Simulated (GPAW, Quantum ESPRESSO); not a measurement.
# Core-hole calculation of the O K edge in CsFeO2 (Fd-3m)

What does one-electron theory with a core hole give for the O K edge of CsFeO2 (Fd-3m)?

Program: GPAW 26.7.0. Level of theory: X-ray absorption from dipole matrix elements to empty bands, plane-wave PAW LDA+U. Results are calculated unless marked as measured.

### 1. Set-up

Symmetry: Fd-3m, No. 227, cubic system. Conventional cell: a = 8.601 Å, b = 8.601 Å, c = 8.601 Å, α = 90.00°, β = 90.00°, γ = 90.00°. Nearest to Cs lie 12 O at 3.57 Å and 4 Cs at 3.72 Å and 4 Fe at 3.72 Å. Nearest to Fe lie 4 O at 1.86 Å. O has 2 Fe at 1.86 Å and 6 Cs at 3.57 Å nearest. Farther neighbours and most contacts between anions are not listed.

Coordinates:

```xyz
8
Lattice="0.0000 4.3006 4.3006 4.3006 0.0000 4.3006 4.3006 4.3006 0.0000" Properties=species:S:1:pos:R:3 pbc="T T T"
Cs    4.3006    4.3006    4.3006
Cs    6.4509    6.4509    6.4509
Fe    0.0000    0.0000    0.0000
Fe    2.1503    2.1503    2.1503
O     1.0752    1.0752    1.0752
O     3.2255    3.2255    1.0752
O     3.2255    1.0752    3.2255
O     1.0752    3.2255    3.2255
```

### 2. Ground state of the crystal

The ground state comes first: it tells whether the system has a gap, which decides how the excited electron is treated.

scf.py reads:

```python
import numpy as np
from ase import Atoms
from ase.parallel import parprint, paropen
from gpaw import GPAW, PW, FermiDirac, Mixer, MixerDif, setup_paths
from gpaw.test import gen
setup_paths.insert(0, '.')
gen('O', name='nch1s', xcname='LDA', corehole=(1, 0, 0), write_xml=True)
from gpaw.mpi import world
world.barrier()

atoms = Atoms('Cs2Fe2O4',
    cell=[[0, 4.30062518, 4.30062518],
     [4.30062518, 0, 4.30062518],
     [4.30062518, 4.30062518, 0]],
    scaled_positions=[[0.5, 0.5, 0.5],
     [0.75, 0.75, 0.75],
     [0, 0, 0],
     [0.25, 0.25, 0.25],
     [0.125, 0.125, 0.125],
     [0.125, 0.125, 0.625],
     [0.125, 0.625, 0.125],
     [0.625, 0.125, 0.125]],
    magmoms=[0.0, 0.0, 4.0, -4.0, 0.0, 0.0, 0.0, 0.0],
    pbc=True)
atoms.calc = calc = GPAW(legacy_gpaw=True, mode=PW(500, force_complex_dtype=True), xc='LDA', setups={'Fe': ':d,5.3', 4: 'nch1s'},
    kpts={'size': (3, 3, 3), 'gamma': True}, occupations=FermiDirac(0.05),
    charge=0, mixer=MixerDif(0.05, 8, 50), maxiter=150,
    convergence={'density': 0.0001, 'eigenstates': 1e-6}, txt='scf.txt')
energy = atoms.get_potential_energy() + calc.get_reference_energy()
ef = calc.get_fermi_level()
out = dict(energy=energy, fermi=ef, forces=atoms.get_forces().tolist(), magmoms=atoms.get_magnetic_moments().tolist())
parprint(f'all-electron energy {energy:.4f} eV, Fermi level {ef:.4f} eV')
ev = np.array([[calc.get_eigenvalues(k, s) for k in range(len(calc.get_ibz_k_points()))] for s in range(calc.get_number_of_spins())])
out['homo'], out['lumo'], out['counts'] = ev[ev < ef].max(), ev[ev > ef].min(), sorted(set((ev < ef).sum((0, 2)).tolist()))
out['filled'] = (ev[:, 0] < ef).sum(1).tolist()
import json
with paropen('out.json', 'w') as f:
    json.dump(out, f)
```

Launch:

```
OMP_NUM_THREADS=1 mpirun -n 4 gpaw python scf.py
```

Numbers of over 12 decimals in the logs are rounded to 6 here.

Log:

```text
Input parameters:
  convergence: {density: 0.0001,
                eigenstates: 1e-06}
  kpts: {gamma: True,
         size: (3, 3, 3)}
  maxiter: 150
  mixer: {backend: pulay,
          beta: 0.05,
          method: difference,
          nmaxold: 8,
          weight: 50}
  mode: {ecut: 500.0,
         force_complex_dtype: True,
         name: pw}
  occupations: {fixmagmom: False,
                name: fermi-dirac,
                width: 0.05}
  setups: {4: nch1s,
           Fe: :d,5.3}

Initialize ...

[... PAW data sets ...]

Reference energy: -500496.041546  # eV

Spin-polarized calculation.
Initial magnetic moment: 0.000000

[... convergence settings ...]
Symmetries present (total): 6
  [... symmetry matrices ...]

27 k-points: 3 x 3 x 3 Monkhorst-Pack grid
6 k-points in the irreducible part of the Brillouin zone
       k-points in crystal coordinates                weights
   0:     0.00000000    0.00000000    0.00000000          1/27
   1:     0.33333333    0.00000000   -0.33333333          6/27
   2:     0.33333333    0.00000000    0.00000000          6/27
   3:     0.33333333    0.33333333   -0.33333333          6/27
   4:     0.33333333    0.33333333    0.00000000          6/27
   5:     0.33333333    0.33333333    0.33333333          2/27

Wave functions: Plane wave expansion
  Cutoff energy: 500.000 eV
  Number of coefficients (min, max): 4015, 4056
  Pulay-stress correction: 0.000000 eV/Ang^3 (de/decut=0.000000)
  Using FFTW library
  Wavefunction extrapolation:
    Improved wavefunction reuse through dual PAW basis

Occupation numbers: Fermi-Dirac:
  width: 0.0500  # eV

Eigensolver
   Davidson(niter=2)

Densities:
  Coarse grid: 32*32*32 grid
  Fine grid: 64*64*64 grid
  Total Charge: 0.000000

Density mixing:
  Method: difference
  Backend: pulay
  Linear mixing parameter: 0.05
  old densities: 8
  Width of damping distribution: 1.1
  Damping of long wavelength oscillations: 50

[... Hamiltonian set-up ...]
Number of atoms: 8
Number of atomic orbitals: 44
Number of bands in calculation: 39
Number of valence electrons: 58
Bands to converge: occupied

... initialized

Initializing position-dependent things.

Density initialized from atomic densities
Creating initial wave functions:
  39 bands from LCAO basis set

                           Cs

                    Cs

            O
              FeO
                 O
          O

       Fe

Atomic positions and initial magnetic moments

Positions:
   0 Cs     4.300625    4.300625    4.300625    ( 0.0000,  0.0000,  0.0000)
   1 Cs     6.450938    6.450938    6.450938    ( 0.0000,  0.0000,  0.0000)
   2 Fe     0.000000    0.000000    0.000000    ( 0.0000,  0.0000,  4.0000)
   3 Fe     2.150313    2.150313    2.150313    ( 0.0000,  0.0000, -4.0000)
   4 O      1.075156    1.075156    1.075156    ( 0.0000,  0.0000,  0.0000)
   5 O      3.225469    3.225469    1.075156    ( 0.0000,  0.0000,  0.0000)
   6 O      3.225469    1.075156    3.225469    ( 0.0000,  0.0000,  0.0000)
   7 O      1.075156    3.225469    3.225469    ( 0.0000,  0.0000,  0.0000)

Unit cell:
           periodic     x           y           z      points  spacing
  1. axis:    yes    0.000000    4.300625    4.300625    32     0.1552
  2. axis:    yes    4.300625    0.000000    4.300625    32     0.1552
  3. axis:    yes    4.300625    4.300625    0.000000    32     0.1552

  Lengths:   6.082002   6.082002   6.082002
  Angles:   60.000000  60.000000  60.000000

Effective grid spacing dv^(1/3) = 0.1693

iter:   1   -58.656964                   +0.0000
iter:   2   -57.206832   -0.82  -0.94    +0.0000
iter:   3   -52.623753   -0.33  -0.99    +0.0000
iter:   4   -53.235212   -1.50  -1.35    +0.0000
iter:   5   -52.933280   -1.90  -1.25    +0.0000
iter:   6   -52.121418   -0.64  -1.41    +0.0000
iter:   7   -52.195403   -2.08  -1.86    +0.0000
iter:   8   -52.331082   -1.68  -1.97    -0.0000
iter:   9   -52.360645   -2.43  -2.00    -0.0000
iter:  10   -52.320324   -2.74  -1.91    +0.0000
iter:  11   -52.276593   -2.39  -2.07    +0.0000
iter:  12   -52.270206   -3.04  -2.45    +0.0000
iter:  13   -52.274837c  -3.79  -2.84    +0.0000
iter:  14   -52.278736c  -3.71  -2.63    +0.0000
iter:  15   -52.270503c  -3.51  -2.45    +0.0000
iter:  16   -52.271337c  -4.74  -2.99    +0.0000
iter:  17   -52.270492c  -4.24  -2.88    +0.0000
iter:  18   -52.270579c  -4.71  -3.30    +0.0000
iter:  19   -52.271310c  -3.61  -3.01    +0.0000
iter:  20   -52.270708c  -4.34  -3.14    +0.0000
iter:  21   -52.270766c  -5.69  -3.98    +0.0000
iter:  22   -52.270797c  -6.10c -4.00    +0.0000
iter:  23   -52.270860c  -5.08  -3.89    +0.0000
iter:  24   -52.270843c  -6.13c -3.68    +0.0000
iter:  25   -52.270809c  -6.00  -3.75    +0.0000
iter:  26   -52.270803c  -6.58c -3.96    +0.0000
iter:  27   -52.270839c  -6.10c -4.06c   +0.0000

Converged after 27 iterations.

Dipole moment: (-5.277805, -5.277805, -5.277805) |e|*Ang

Total magnetic moment: (0.000000, 0.000000, 0.000000)
Local magnetic moments:
   0 Cs ( 0.000000,  0.000000,  0.003352)
   1 Cs ( 0.000000,  0.000000, -0.003352)
   2 Fe ( 0.000000,  0.000000,  4.033868)
   3 Fe ( 0.000000,  0.000000, -4.033868)
   4 O  ( 0.000000,  0.000000,  0.000000)
   5 O  ( 0.000000,  0.000000, -0.000000)
   6 O  ( 0.000000,  0.000000, -0.000000)
   7 O  ( 0.000000,  0.000000, -0.000000)

Energy contributions relative to reference atoms: (reference = -500496.041546)

Kinetic:        +43.214310
Potential:      -38.283947
External:        +0.000000
XC:             -57.409451
Entropy (-ST):   -0.000000
Local:           +0.208250
SIC:             +0.000000
--------------------------
Free energy:    -52.270839
Extrapolated:   -52.270839

Spin contamination: 4.299646 electrons
Showing only first 2 kpts
                      Up                     Down
 Kpt  Band  Eigenvalues  Occupancy  Eigenvalues  Occupancy
  0    27      3.58085    1.00000      3.58085    1.00000
  0    28      3.58094    1.00000      3.58094    1.00000
  0    29      7.12587    0.00000      7.12587    0.00000
  0    30      7.79951    0.00000      7.79951    0.00000

  1    27      3.49623    1.00000      3.49623    1.00000
  1    28      3.60856    1.00000      3.60856    1.00000
  1    29      7.60834    0.00000      7.60834    0.00000
  1    30      7.86922    0.00000      7.86922    0.00000

Fermi level: 5.36714

Gap: 3.501 eV
Transition (v -> c):
  (s=0, k=4, n=28, [0.33, 0.33, 0.00]) -> (s=1, k=0, n=29, [0.00, 0.00, 0.00])
Direct/indirect transitions are different
Direct gap: 3.545 eV
Transition at: (s=0->1, k=0, n=28, [0.00, 0.00, 0.00])

Forces in eV/Ang:
  0 Cs    0.00023    0.00023    0.00023
  1 Cs   -0.00023   -0.00023   -0.00023
  2 Fe   -0.00013   -0.00013   -0.00013
  3 Fe    0.00013    0.00013    0.00013
  4 O     0.00000    0.00000    0.00000
  5 O    -0.00000   -0.00000   -0.00000
  6 O    -0.00000   -0.00000   -0.00000
  7 O    -0.00000   -0.00000   -0.00000
Scalar-relativistic atomic LDA calculation for O (Oxygen, Z=8)
Core hole in 1s state (1s occupation: 2.0)
300 radial gridpoints.
|------------------------------------------------|
|------------------------------------------------|
[... the atom generator's iteration count ...]

Energy contributions:
-------------------------
Kinetic:      +74.266897
XC:            -7.772280
Potential:   -141.018865
-------------------------
Total:        -74.524248

state      eigenvalue         ekin         rmax
-----------------------------------------------
1s^2.0 :   -18.772897    28.821965        0.130
2s^2.0 :    -0.872866     3.204810        0.874
2p^4.0 :    -0.337925     2.553337        0.813
-----------------------------------------------
(units: Bohr and Hartree)

Generating PAW setup
Kinetic energy of the core from tauc = 57.689706
Cutoffs:
rc(s)=1.300
rc(p)=1.130
rc(d)=1.170
rc(vbar)=1.300
rc(comp)=1.260
rc(nct)=1.300

Kinetic energy of the core states: 57.643930
Charge: 0.0
Core electrons: 2.0
Valence electrons: 6.0
Pseudo-core charge: 0.000776
Shape function alpha=6.299
Pseudo-electron charge 5.666261
state    eigenvalue         norm
--------------------------------
2s(2) :    -0.872866     1.079797
*s    :     0.127134
2p(4) :    -0.337925     0.876472
*p    :     0.662075
*d    :     0.000000
--------------------------------

Diagonalizing with gridspacing h=0.050

state   all-electron     PAW
-------------------------------
2s:      -0.872866    -0.873954
2p:      -0.337925    -0.341740
*d:                    0.050276
*f:                    0.077289
-------------------------------
all-electron energy -500548.3124 eV, Fermi level 5.3671 eV
```

It took 23 s on 4 MPI ranks of Arm Neoverse V1, shared host; peak memory 0.25 GiB.

The mesh shows a gap of 3.50 eV, so the hole is first treated in a charged cell, without the excited electron.

Site moments (μB): 0.00, 0.00, 4.03, -4.03, 0.00, 0.00, 0.00, 0.00.

### 3. Cell without a hole, the energy reference

The photon energy needs a difference of total energies, so the cell and mesh of the coming hole run are first run without a hole.

Changes to scf.py since step 2:

```diff
@@ -25,3 +25,3 @@
 atoms.calc = calc = GPAW(legacy_gpaw=True, mode=PW(500, force_complex_dtype=True), xc='LDA', setups={'Fe': ':d,5.3', 4: 'nch1s'},
-    kpts={'size': (3, 3, 3), 'gamma': True}, occupations=FermiDirac(0.05),
+    kpts={'size': (4, 4, 4), 'gamma': True}, occupations=FermiDirac(0.02),
     charge=0, mixer=MixerDif(0.05, 8, 50), maxiter=150,
```

Log:

```text
Input parameters:
  convergence: {density: 0.0001,
                eigenstates: 1e-06}
  kpts: {gamma: True,
         size: (4, 4, 4)}
  maxiter: 150
  mixer: {backend: pulay,
          beta: 0.05,
          method: difference,
          nmaxold: 8,
          weight: 50}
  mode: {ecut: 500.0,
         force_complex_dtype: True,
         name: pw}
  occupations: {fixmagmom: False,
                name: fermi-dirac,
[...]
2s(2) :    -0.872866     1.079797
*s    :     0.127134
2p(4) :    -0.337925     0.876472
*p    :     0.662075
*d    :     0.000000
--------------------------------

Diagonalizing with gridspacing h=0.050

state   all-electron     PAW
-------------------------------
2s:      -0.872866    -0.873954
2p:      -0.337925    -0.341740
*d:                    0.050276
*f:                    0.077289
-------------------------------
all-electron energy -500548.3108 eV, Fermi level 4.5663 eV
[key lines of the parts left out:]
Converged after 27 iterations.
Dipole moment: (-5.276809, -5.276809, -5.276809) |e|*Ang
Free energy:    -52.269241
Fermi level: 4.56630
```

It took 46 s on 4 MPI ranks; peak memory 0.32 GiB; 3 min of CPU time.

Reference energy: -500548.311 eV with the cores included.

(Continued in part 2 of 2.)

[Banner, clock and machine lines of the logs are left out without a mark of their own.]

[Logs are printed without paths, hosts, clocks, repeated set-up lines and the standing remarks that a program may print on its own settings, such as how far it seeks lower states.]

[Hosts, paths, dates, database ids (printed as entryN), source tags and the programs' standing remarks are cut or masked in the printed files.]

[Lists of maxima count a maximum above −3 eV only where it reaches 4 % of the highest in the window and stands out from its surroundings by 2 % of it (1.5 % where it reaches 55 %); shoulders and weaker maxima are passed over, and of the rest the first, up to two pre-edge ones and the few strongest are named.]

[This study's Quantum ESPRESSO runs used version 7.5.]
